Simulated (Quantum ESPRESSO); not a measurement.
**How CdS (F-43m) screens a charge (Quantum ESPRESSO)**

Aim: the relaxed cell of CdS (F-43m) and its electronic and static dielectric tensors, which screen a charged defect from its periodic copies.

Main program and level: Quantum ESPRESSO 7.5; Quantum ESPRESSO plane-wave DFT, PBEsol, GBRV 1.5 PBEsol potentials.

### Step 1. Set-up

The structure is cubic, space group F-43m (No. 216). Conventional cell: a = 5.886 Å, b = 5.886 Å, c = 5.886 Å, α = 90.00°, β = 90.00°, γ = 90.00°. Cd has 4 S at 2.55 Å nearest. Nearest to S lie 4 Cd at 2.55 Å. Farther neighbours and most contacts between anions are not listed.

### Step 2. Relaxing cell and atoms

Linear response needs a structure at rest, so cell and atoms are relaxed first, and a last SCF run takes the basis of the final cell.

The input, pw.in:

```
&CONTROL
  calculation = 'vc-relax'
  prefix = 'pwscf'
  outdir = './tmp'
  pseudo_dir = './pseudo'
  tprnfor = .true.
  tstress = .true.
  disk_io = 'low'
  nstep = 70
  forc_conv_thr = 0.00019
  etot_conv_thr = 0.0001
/
&SYSTEM
  ibrav = 0
  nat = 2
  ntyp = 2
  ecutwfc = 40
  ecutrho = 324
  nbnd = 13
  occupations = 'fixed'
/
&ELECTRONS
  conv_thr = 2d-09
  electron_maxstep = 100
  mixing_beta = 0.5
/
&IONS
  ion_dynamics = 'bfgs'
/
&CELL
  press_conv_thr = 0.3
/
ATOMIC_SPECIES
Cd   112.4140 cd_pbesol_v1.uspp.F.UPF
S     32.0600 s_pbesol_v1.4.uspp.F.UPF
CELL_PARAMETERS angstrom
   0.0000000000    2.9429535000    2.9429535000
   2.9429535000    0.0000000000    2.9429535000
   2.9429535000    2.9429535000    0.0000000000
ATOMIC_POSITIONS crystal
Cd     0.0000000000    0.0000000000    0.0000000000
S      0.7500000000    0.7500000000    0.7500000000
K_POINTS automatic
8 8 8 0 0 0
```

On the command line:

```sh
$ OMP_NUM_THREADS=1 mpirun -n 4 pw.x -nk 4 -in pw.in > pw.out
```

Log:

```text
[shortened: banners, details of potentials and solvers, and blank lines are left out]
     Message from routine setup:
     using ibrav=0 with symmetry is DISCOURAGED, use correct ibrav instead
     K-points division:     npool     =       4
     G-vector sticks info
     bravais-lattice index     =            0
     lattice parameter (alat)  =       7.8650  a.u.
     unit-cell volume          =     344.0145 (a.u.)^3
     number of atoms/cell      =            2
     number of atomic types    =            2
     number of electrons       =        18.00
     number of Kohn-Sham states=           13
     kinetic-energy cutoff     =      40.0000  Ry
     charge density cutoff     =     324.0000  Ry
     scf convergence threshold =      2.0E-09
     mixing beta               =       0.5000
     number of iterations used =            8  plain     mixing
     energy convergence thresh.=      1.0E-04
     force convergence thresh. =      1.9E-04
     press convergence thresh. =      3.0E-01
     Exchange-correlation= SLA  PW   PSX  PSC
                           (   1   4  10   8   0   0   0)
     nstep                     =           70
     crystal axes: (cart. coord. in units of alat)
               a(1) = (   0.000000   0.707107   0.707107 )
               a(2) = (   0.707107   0.000000   0.707107 )
               a(3) = (   0.707107   0.707107   0.000000 )
     PseudoPot. # 1 for Cd read from file:
     cd_pbesol_v1.uspp.F.UPF
     Pseudo is Ultrasoft + core correction, Zval = 12.0
[...]
PseudoPot. # 2 for S  read from file:
     s_pbesol_v1.4.uspp.F.UPF
     Pseudo is Ultrasoft + core correction, Zval =  6.0
[...]
atomic species   valence    mass     pseudopotential
     Cd               12.00   112.41400     Cd( 1.00)
     S                 6.00    32.06000     S ( 1.00)
     24 Sym. Ops. (no inversion) found
     site n.     atom                  positions (alat units)
         1        Cd     tau(   1) = (   0.0000000   0.0000000   0.0000000  )
         2        S      tau(   2) = (   1.0606602   1.0606602   1.0606602  )
     number of k points=    29
                       cart. coord. in units 2pi/alat
        k(    1) = (   0.0000000   0.0000000   0.0000000), wk =   0.0039062
        k(    2) = (   0.0883883   0.0883883  -0.0883883), wk =   0.0312500
[...]
Dense  grid:    33823 G-vectors     FFT dimensions: (  45,  45,  45)
     Smooth grid:    11791 G-vectors     FFT dimensions: (  32,  32,  32)
     Check: negative core charge=   -0.000001
     starting charge      17.4999, renormalised to      18.0000
     Self-consistent Calculation
     iteration #  1     ecut=    40.00 Ry     beta= 0.50
     total energy              =    -138.55478889 Ry
     estimated scf accuracy    <       0.10380859 Ry
     iteration #  2     ecut=    40.00 Ry     beta= 0.50
[...]
total energy              =    -138.58623052 Ry
     estimated scf accuracy    <       0.00000013 Ry
     iteration #  8     ecut=    40.00 Ry     beta= 0.50
[...]
k = 0.0000 0.0000 0.0000 (  1459 PWs)   bands (ev):
    -7.0634  -2.4434  -2.4434  -2.4434  -1.9902  -1.9902   5.1796   5.1796
     5.1796   6.0986  11.5777  11.5777  11.5777
          k = 0.0884 0.0884-0.0884 (  1450 PWs)   bands (ev):
    -7.0026  -2.4221  -2.4221  -2.3923  -1.9911  -1.9911   4.1281   5.0599
     5.0599   6.9680  11.3021  11.7719  11.7719
     [... the bands of further k-points are left out ...]
     highest occupied, lowest unoccupied level (ev):     5.1796    6.0986
!    total energy              =    -138.58623056 Ry
     estimated scf accuracy    <          1.5E-09 Ry
[...]
convergence has been achieved in   8 iterations
     Forces acting on atoms (cartesian axes, Ry/au):
     atom    1 type  1   force =     0.00000000    0.00000000    0.00000000
     atom    2 type  2   force =    -0.00000000    0.00000000    0.00000000
     Total force =     0.000000     Total SCF correction =     0.000000
          total   stress  (Ry/bohr**3)                   (kbar)     P=      -17.29
  -0.00011751  -0.00000000   0.00000000          -17.29       -0.00        0.00
  -0.00000000  -0.00011751  -0.00000000           -0.00      -17.29       -0.00
[...]
number of scf cycles    =   1
     number of bfgs steps    =   0
     enthalpy           new  =    -138.5862305571 Ry
     new trust radius        =       0.0108980095 bohr
[...]
new unit-cell volume =    340.99145 a.u.^3 (    50.52972 Ang^3 )
[...]
CELL_PARAMETERS (angstrom)
  -0.000000000   2.934307561   2.934307561
   2.934307561  -0.000000000   2.934307561
[...]
ATOMIC_POSITIONS (crystal)
Cd               0.0000000000        0.0000000000        0.0000000000
S                0.7500000000        0.7500000000        0.7500000000
[...]
Self-consistent Calculation
[...]
k = 0.0000 0.0000 0.0000 (  1459 PWs)   bands (ev):
[...]
k = 0.0890 0.0890-0.0890 (  1450 PWs)   bands (ev):
[...]
[... the bands of further k-points are left out ...]
     highest occupied, lowest unoccupied level (ev):     5.4595    6.4224
!    total energy              =    -138.58677433 Ry
[...]
convergence has been achieved in   7 iterations
     Forces acting on atoms (cartesian axes, Ry/au):
[...]
Total force =     0.000000     Total SCF correction =     0.000000
          total   stress  (Ry/bohr**3)                   (kbar)     P=       -3.93
[...]
number of scf cycles    =   3
     number of bfgs steps    =   2
     enthalpy           old  =    -138.5865294963 Ry
     enthalpy           new  =    -138.5867743270 Ry
     CASE: enthalpy          _new < enthalpy          _old
     new trust radius        =       0.0078827540 bohr
[...]
new unit-cell volume =    334.32579 a.u.^3 (    49.54197 Ang^3 )
[...]
CELL_PARAMETERS (angstrom)
[...]
ATOMIC_POSITIONS (crystal)
[...]
Self-consistent Calculation
[...]
End of self-consistent calculation
          k = 0.0000 0.0000 0.0000 (  1411 PWs)   bands (ev):
    -6.8756  -2.1850  -2.1850  -2.1850  -1.6933  -1.6933   5.5427   5.5427
     5.5427   6.5183  11.9323  11.9323  11.9323
          k = 0.0892 0.0892-0.0892 (  1423 PWs)   bands (ev):
    -6.8108  -2.1621  -2.1621  -2.1331  -1.6946  -1.6946   4.4735   5.4160
     5.4160   7.3889  11.6655  12.1339  12.1339
     [... the bands of further k-points are left out ...]
     highest occupied, lowest unoccupied level (ev):     5.5427    6.5183
!    total energy              =    -138.58668598 Ry
[...]
The total energy is the sum of the following terms:
     one-electron contribution =     -38.30166247 Ry
     hartree contribution      =      32.52620050 Ry
     xc contribution           =     -47.42271567 Ry
     ewald contribution        =     -85.38850834 Ry
     convergence has been achieved in  13 iterations
     Forces acting on atoms (cartesian axes, Ry/au):
     atom    1 type  1   force =     0.00000000    0.00000000    0.00000000
     atom    2 type  2   force =    -0.00000000   -0.00000000   -0.00000000
     Total force =     0.000000     Total SCF correction =     0.000000
          total   stress  (Ry/bohr**3)                   (kbar)     P=       -0.59
  -0.00000399  -0.00000000  -0.00000000           -0.59       -0.00       -0.00
  -0.00000000  -0.00000399  -0.00000000           -0.00       -0.59       -0.00
[...]
JOB DONE.
```

It took 17 s on 4 MPI ranks of Arm Neoverse V1, shared host; peak memory 0.35 GiB; 68 s of CPU time.

The volume goes from 50.98 to 49.54 Å³, a change of -2.8 %.

### Step 3. Response to a field and to displacements

After an SCF run on the relaxed cell, ph.x solves the response to a uniform field (electronic tensor, Born charges) and to each displacement at the zone centre; dynmat.x imposes the sum rule and adds the polar modes' share, which gives the static tensor.

The input, pw.in:

```
&CONTROL
  calculation = 'scf'
  prefix = 'pwscf'
  outdir = './tmp'
  pseudo_dir = './pseudo'
  tprnfor = .true.
  disk_io = 'low'
/
&SYSTEM
  ibrav = 0
  nat = 2
  ntyp = 2
  ecutwfc = 40
  ecutrho = 324
  nbnd = 13
  occupations = 'fixed'
/
&ELECTRONS
  conv_thr = 2d-09
  electron_maxstep = 100
  mixing_beta = 0.5
/
ATOMIC_SPECIES
Cd   112.4140 cd_pbesol_v1.uspp.F.UPF
S     32.0600 s_pbesol_v1.4.uspp.F.UPF
CELL_PARAMETERS angstrom
   0.0000000000    2.9150617728    2.9150617728
   2.9150617728    0.0000000000    2.9150617728
   2.9150617728    2.9150617728    0.0000000000
ATOMIC_POSITIONS crystal
Cd     0.0000000000    0.0000000000    0.0000000000
S      0.7500000000    0.7500000000    0.7500000000
K_POINTS automatic
8 8 8 0 0 0
```

The input, ph.in:

```
dielectric tensors
&INPUTPH
  prefix = 'pwscf'
  outdir = './tmp'
  tr2_ph = 1d-15
  epsil = .true.
  trans = .true.
  fildyn = 'dyn'
  alpha_mix(1) = 0.5
/
0.0 0.0 0.0
```

The input, dynmat.in:

```
&INPUT
  fildyn = 'dyn'
  asr = 'crystal'
  lperm = .true.
/
```

On the command line:

```sh
$ OMP_NUM_THREADS=1 mpirun -n 4 pw.x -nk 4 -in pw.in > pw.out
$ OMP_NUM_THREADS=1 mpirun -n 4 ph.x -nk 4 -in ph.in > ph.out
$ OMP_NUM_THREADS=1 dynmat.x -in dynmat.in > dynmat.out
```

Log:

```text
[shortened: banners, details of potentials and solvers, and blank lines are left out]
[banner, memory and clock lines left out]
     ./tmp/pwscf.save/
     IMPORTANT: XC functional enforced from input :
     Exchange-correlation= PBESOL
                           (   1   4  10   8   0   0   0)
     Any further DFT definition will be discarded
     Please, verify this is what you really want
     G-vector sticks info
     Check: negative core charge=   -0.000001
     Number and degeneracy of irreps per q-point
       N         xq(1)         xq(2)         xq(3)   N irreps
       1   0.000000000   0.000000000   0.000000000       2
        3   3
     Calculation of q =    0.0000000   0.0000000   0.0000000
     dielectric tensors
     bravais-lattice index     =            0
     lattice parameter (alat)  =       7.7904  a.u.
     unit-cell volume          =     334.3258 (a.u.)^3
     number of atoms/cell      =            2
     number of atomic types    =            2
     kinetic-energy cut-off    =      40.0000  Ry
     charge density cut-off    =     324.0000  Ry
     convergence threshold     =      1.0E-15
     beta                      =       0.5000
     number of iterations used =            4
     Exchange-correlation= PBESOL
                           (   1   4  10   8   0   0   0)
     crystal axes: (cart. coord. in units of alat)
               a(1) = (  0.0000  0.7071  0.7071 )
               a(2) = (  0.7071  0.0000  0.7071 )
               a(3) = (  0.7071  0.7071  0.0000 )
     Atoms inside the unit cell:
     site n.  atom      mass           positions (alat units)
        1  Cd    112.4140   tau(    1) = (    0.00000    0.00000    0.00000  )
        2  S      32.0600   tau(    2) = (    1.06066    1.06066    1.06066  )
     Computing dynamical matrix for
                    q = (   0.0000000   0.0000000   0.0000000 )
     25 Sym.Ops. (with q -> -q+G )
     G cutoff =  498.0908  (  33079 G-vectors)     FFT grid: ( 45, 45, 45)
     G cutoff =  245.9708  (  11527 G-vectors)  smooth grid: ( 32, 32, 32)
     number of k points=    29
                       cart. coord. in units 2pi/alat
        k(    1) = (   0.0000000   0.0000000   0.0000000), wk =   0.0039062
        k(    2) = (   0.0883883   0.0883883  -0.0883883), wk =   0.0312500
[...]
PseudoPot. # 1 for Cd read from file:
     cd_pbesol_v1.uspp.F.UPF
     Pseudo is Ultrasoft + core correction, Zval = 12.0
[...]
PseudoPot. # 2 for S  read from file:
     s_pbesol_v1.4.uspp.F.UPF
     Pseudo is Ultrasoft + core correction, Zval =  6.0
[...]
Mode symmetry, T_d (-43m)  point group:
     Electric field:
     Dielectric constant
     Born effective charges as d Force / d E
     Atomic displacements:
     There are    2 irreducible representations
     Representation     1      3 modes -  To be done
     Representation     2      3 modes -  To be done
     Alpha used in Ewald sum =   2.8000
     Electric Fields Calculation
      thresh= 1.000E-02 alpha_mix =  0.500 |ddv_scf|^2 =  1.341E-07
      thresh= 3.663E-05 alpha_mix =  0.500 |ddv_scf|^2 =  5.050E-09
      thresh= 7.107E-06 alpha_mix =  0.500 |ddv_scf|^2 =  1.044E-09
      thresh= 3.231E-06 alpha_mix =  0.500 |ddv_scf|^2 =  2.256E-11
      thresh= 4.749E-07 alpha_mix =  0.500 |ddv_scf|^2 =  1.367E-12
      thresh= 1.169E-07 alpha_mix =  0.500 |ddv_scf|^2 =  1.428E-14
      thresh= 1.195E-08 alpha_mix =  0.500 |ddv_scf|^2 =  2.854E-16
     End of electric fields calculation
          Dielectric constant in cartesian axis
          (       7.195196228      -0.000000000       0.000000000 )
          (      -0.000000000       7.195196228      -0.000000000 )
          (       0.000000000      -0.000000000       7.195196228 )
          Effective charges (d Force / dE) in cartesian axis without acoustic sum rule applied (asr)
           atom    1  Cd    Mean Z*:        2.20900
      Ex  (        2.20900       -0.00000       -0.00000 )
      Ey  (       -0.00000        2.20900        0.00000 )
      Ez  (       -0.00000        0.00000        2.20900 )
           atom    2  S     Mean Z*:       -2.22276
      Ex  (       -2.22276       -0.00000        0.00000 )
      Ey  (       -0.00000       -2.22276       -0.00000 )
      Ez  (        0.00000       -0.00000       -2.22276 )
          Effective charges Sum: Mean:       -0.01375
             -0.01375       -0.00000        0.00000
             -0.00000       -0.01375       -0.00000
[...]
Effective charges (d Force / dE) in cartesian axis with asr applied:
           atom    1  Cd    Mean Z*:        2.21588
      E*x (        2.21588        0.00000       -0.00000 )
      E*y (        0.00000        2.21588        0.00000 )
      E*z (       -0.00000        0.00000        2.21588 )
           atom    2  S     Mean Z*:       -2.21588
      E*x (       -2.21588       -0.00000        0.00000 )
      E*y (       -0.00000       -2.21588       -0.00000 )
      E*z (        0.00000       -0.00000       -2.21588 )
     Representation #   1 modes #   1   2   3
     Self-consistent Calculation
[...]
Self-consistent Calculation
      thresh= 1.000E-02 alpha_mix =  0.500 |ddv_scf|^2 =  1.190E-06
      thresh= 1.091E-04 alpha_mix =  0.500 |ddv_scf|^2 =  3.297E-09
      thresh= 5.742E-06 alpha_mix =  0.500 |ddv_scf|^2 =  3.015E-10
      thresh= 1.736E-06 alpha_mix =  0.500 |ddv_scf|^2 =  3.504E-11
      thresh= 5.920E-07 alpha_mix =  0.500 |ddv_scf|^2 =  5.923E-13
      thresh= 7.696E-08 alpha_mix =  0.500 |ddv_scf|^2 =  4.174E-15
      thresh= 6.460E-09 alpha_mix =  0.500 |ddv_scf|^2 =  7.376E-16
     End of self-consistent calculation
     Convergence has been achieved
     Number of q in the star =    1
     List of q in the star:
          1   0.000000000   0.000000000   0.000000000
          Dielectric constant in cartesian axis
          (       7.195196228      -0.000000000       0.000000000 )
          (      -0.000000000       7.195196228      -0.000000000 )
          (       0.000000000      -0.000000000       7.195196228 )
          Effective charges (d Force / dE) in cartesian axis without acoustic sum rule applied (asr)
           atom    1  Cd    Mean Z*:        2.20900
      Ex  (        2.20900       -0.00000       -0.00000 )
      Ey  (       -0.00000        2.20900        0.00000 )
      Ez  (       -0.00000        0.00000        2.20900 )
           atom    2  S     Mean Z*:       -2.22276
      Ex  (       -2.22276       -0.00000        0.00000 )
      Ey  (       -0.00000       -2.22276       -0.00000 )
      Ez  (        0.00000       -0.00000       -2.22276 )
          Effective charges Sum: Mean:       -0.01375
             -0.01375       -0.00000        0.00000
             -0.00000       -0.01375       -0.00000
[...]
Effective charges (d Force / dE) in cartesian axis with asr applied:
           atom    1  Cd    Mean Z*:        2.21588
      E*x (        2.21588        0.00000       -0.00000 )
      E*y (        0.00000        2.21588        0.00000 )
      E*z (       -0.00000        0.00000        2.21588 )
           atom    2  S     Mean Z*:       -2.21588
      E*x (       -2.21588       -0.00000        0.00000 )
      E*y (       -0.00000       -2.21588       -0.00000 )
      E*z (        0.00000       -0.00000       -2.21588 )
     Diagonalizing the dynamical matrix
     q = (    0.000000000   0.000000000   0.000000000 )
 **************************************************************************
     freq (    1) =      -0.398365 [THz] =     -13.288041 [cm-1]
     freq (    2) =      -0.398365 [THz] =     -13.288041 [cm-1]
     freq (    3) =      -0.398365 [THz] =     -13.288041 [cm-1]
     freq (    4) =       6.994334 [THz] =     233.305857 [cm-1]
     freq (    5) =       6.994334 [THz] =     233.305857 [cm-1]
     freq (    6) =       6.994334 [THz] =     233.305857 [cm-1]
 **************************************************************************
     Mode symmetry, T_d (-43m)  point group:
     freq (   1-   3) =        -13.3  [cm-1]   --> T_2  G_15 P_4   I+R
     freq (   4-   6) =        233.3  [cm-1]   --> T_2  G_15 P_4   I+R
     INITIALIZATION:
     DIELECTRIC CONSTANT AND EFFECTIVE CHARGES:
     DYNAMICAL MATRIX:
      Additional routines
```

Run time: 67 s. Hardware: 4 MPI ranks; peak memory 0.45 GiB; 4.4 min of CPU time.

dynmat.x ends with

```
# mode   [cm-1]    [THz]      IR
    1     -0.00   -0.0000    0.0000
    2     -0.00   -0.0000    0.0000
    3      0.00    0.0000    0.0000
    4    232.80    6.9793    4.5412
    5    232.80    6.9793    4.5412
    6    232.80    6.9793    4.5412

Electronic dielectric permittivity tensor (relative, adimensional)
         7.195196   -0.000000    0.000000
        -0.000000    7.195196   -0.000000
         0.000000   -0.000000    7.195196

 ... with zone-center polar mode contributions
        10.802334   -0.000000    0.000000
        -0.000000   10.802334    0.000000
         0.000000    0.000000   10.802334
```

Electronic dielectric tensor:

```
7.20 0.00 0.00
0.00 7.20 0.00
0.00 0.00 7.20
```

Static dielectric tensor:

```
10.80  0.00  0.00
 0.00 10.80  0.00
 0.00  0.00 10.80
```

Optical modes at the zone centre without the long-range field (cm⁻¹): 233, 233, 233.

### Step 4. Summary of results

```yaml
electronic_dielectric_constant_mean: 7.20
static_dielectric_constant_mean: 10.80
lowest_optical_mode: 233 cm⁻¹
highest_optical_mode_without_the_long_range_field: 233 cm⁻¹
```

**Reading.** The electrons alone screen by 7.20 on average and the ions raise this to 10.80, so the ions give 33 % of the static constant. All optical modes are real, so the cell is stable against zone-centre distortions; other wavevectors weren't tested. Before the sum rule the lowest modes stood at -13 cm⁻¹, a measure of the numerical error of soft modes. A semilocal functional tends to give too large an electronic constant, the mesh wasn't converged for it, and all is harmonic and at 0 K.

[Logs are printed without paths, hosts, clocks, repeated set-up lines and the standing remarks that a program may print on its own settings, such as how far it seeks lower states.]

[Hosts, paths, dates, database ids (printed as entryN), source tags and the programs' standing remarks are cut or masked in the printed files.]
